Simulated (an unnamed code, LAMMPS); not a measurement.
## Glassy 53P2O5-24SrO-24Li2O (mol %) (83 atoms): a reference run and its variants

Density of this cell: 2.67 g/cm³. The cell holds 83 atoms: 18 P, 4 Sr, 8 Li and 53 O. Cell: a = 10.406 Å, b = 10.406 Å, c = 10.406 Å, α = 90.0°, β = 90.0°, γ = 90.0°. 83 atoms (18 P, 4 Sr, 8 Li, 53 O) placed at random at 2.74 g/cm³, melted at 4000 K for 10 ps at fixed volume with the Morse and Coulomb pair potential with partial charges (Pedone, Malavasi, Menziani, Cormack and Segre, J. Phys. Chem. B 110, 11780 (2006)). Quenched from 4000 K to 300 K at 20 K/ps and fixed volume, held 10 ps at zero pressure, then minimised at fixed cell.

Geometry: as in the input.

Reference run: Kohn-Sham DFT, PBE, PAW (set soft_2), plane waves (unnamed code), cutoff 420 eV, Γ point, fixed occupations.

| Item | Value |
| --- | --- |
| r.m.s. force component | 1.102 eV/Å |
| pressure | 2.478 GPa |
| gap (highest filled to lowest empty level) | 2.396 eV |
| SCF cycles | 9 |
| time | 15 s on 4 threads of Arm Neoverse V2, shared host |

Q: Estimate how much each variant changes the results, and its time and memory.
- cutoff 350 eV
- norm-conserving potentials (1240 eV)
- dispersion D3(BJ)
- k-mesh 2×2×2
- accuracy high
- functional HSE06
- crystal.symmetry.detect = false

Each row is set against the plane-wave reference (Kohn-Sham DFT, PBE, PAW (set soft_2), plane waves; r.m.s. force component 1.10 eV/Å). Energies are set beside the reference only for runs with its functional, potentials and electron count. The program adds a Pulay correction for the finite basis to its stress, so pressure follows the cutoff otherwise than in a code without one. Times are for 4 threads of Arm Neoverse V2, shared host. The reference's time includes grids, which some other runs skip.

| run | Δ force, r.m.s. (meV/Å) | share of r.m.s. force (%) | Δ energy (meV/atom) | Δ pressure (GPa) | Δ gap (eV) | cycles | time | host memory (GiB) |
| --- | --- | --- | --- | --- | --- | --- | --- | --- |
| reference | - | - | - | - | - | 9 | 15 s | 1.3 |
| cutoff 350 eV | 6.58 | 0.596 | 53.4 | -0.0907 | -0.005 | 10 | 11 s | 1.1 |
| norm-conserving potentials (1240 eV) | 11.2 | 1.02 | - | 0.0073 | -0.0177 | 13 | 59 s | 4.6 |
| dispersion D3(BJ) | 9.68 | 0.878 | - | -1.82 | 0 | 9 | 14 s | 1.3 |
| k-mesh 2×2×2 | 5.49 | 0.497 | -0.641 | 0.0028 | 6.0e-4 | 9 | 2 min | 6.6 |
| accuracy high | 0.014 | 0.0013 | 0 | 0 | -1.0e-4 | 12 | 17 s | 1.4 |
| functional HSE06 | 337 | 30.6 | - | -5.17 | 1.80 | 17 | 3.4 min | 3.2 |
| crystal.symmetry.detect = false | 0.001 | 1.0e-4 | - | 0 | 0 | 9 | 15 s | 1.3 |

Among the changes of functional, dispersion, potentials or spin set against this reference, functional HSE06 moves the forces most, by 337 meV/Å r.m.s. (31 %). Among numerical settings the force difference runs from 0.001 meV/Å (crystal.symmetry.detect = false) to 6.6 meV/Å (cutoff 350 eV). The gap changes by +1.80 eV with HSE06. 

[Hosts, paths, dates, database ids (printed as entryN), source tags and the programs' standing remarks are cut or masked in the printed files.]
